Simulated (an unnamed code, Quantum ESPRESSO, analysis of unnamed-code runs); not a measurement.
Entries from a set of simulations; values are calculated unless marked as measured.

### SnO2 (P4_2/mnm): cell and dielectric tensors by ph.x

It takes space group P4_2/mnm (No. 136, tetragonal). The conventional cell has a = 4.773 Å, b = 4.773 Å, c = 3.214 Å, α = 90.00°, β = 90.00°, γ = 90.00°. Nearest to Sn lie 6 O at 2.07 Å. Nearest to O lie 3 Sn at 2.07 Å. Farther neighbours and most contacts between anions are not listed.

```
method                                            : Quantum ESPRESSO plane-wave DFT, PBEsol, GBRV 1.5 PBEsol potentials; DFPT dielectric tensors, Born charges and zone-centre modes of the host (and 1 further level or step)
program                                           : Quantum ESPRESSO 7.5
settings of one run                               : pp set GBRV 1.5 PBEsol, k points 6x6x8 Gamma-centred, cutoff 544.228 eV, 30 bands, potential files O: o_pbesol_v1.2.uspp.F.UPF, Sn: sn_pbesol_v1.4.uspp.F.UPF, valence O: 6.0, Sn: 14.0 e, potential kinds O: us, Sn: us, cell from relaxed with Quantum ESPRESSO at this level in an earlier run
cost                                              : 2 runs, 12 min in all on 8 MPI ranks of Arm Neoverse V2, shared host (the runs of this entry)
electronic dielectric constant, mean              : 4.66
static dielectric constant, mean                  : 12.27
lowest optical mode                               : 102 cm⁻¹
highest optical mode without the long-range field : 734 cm⁻¹
```

The electrons alone screen by 4.66 on average and the ions raise this to 12.27, so the ions give 62 % of the static constant. The static tensor is anisotropic, from 10.15 to 13.34.

[Logs are printed without paths, hosts, clocks, repeated set-up lines and the standing remarks that a program may print on its own settings, such as how far it seeks lower states.]

[Hosts, paths, dates, database ids (printed as entryN), source tags and the programs' standing remarks are cut or masked in the printed files.]
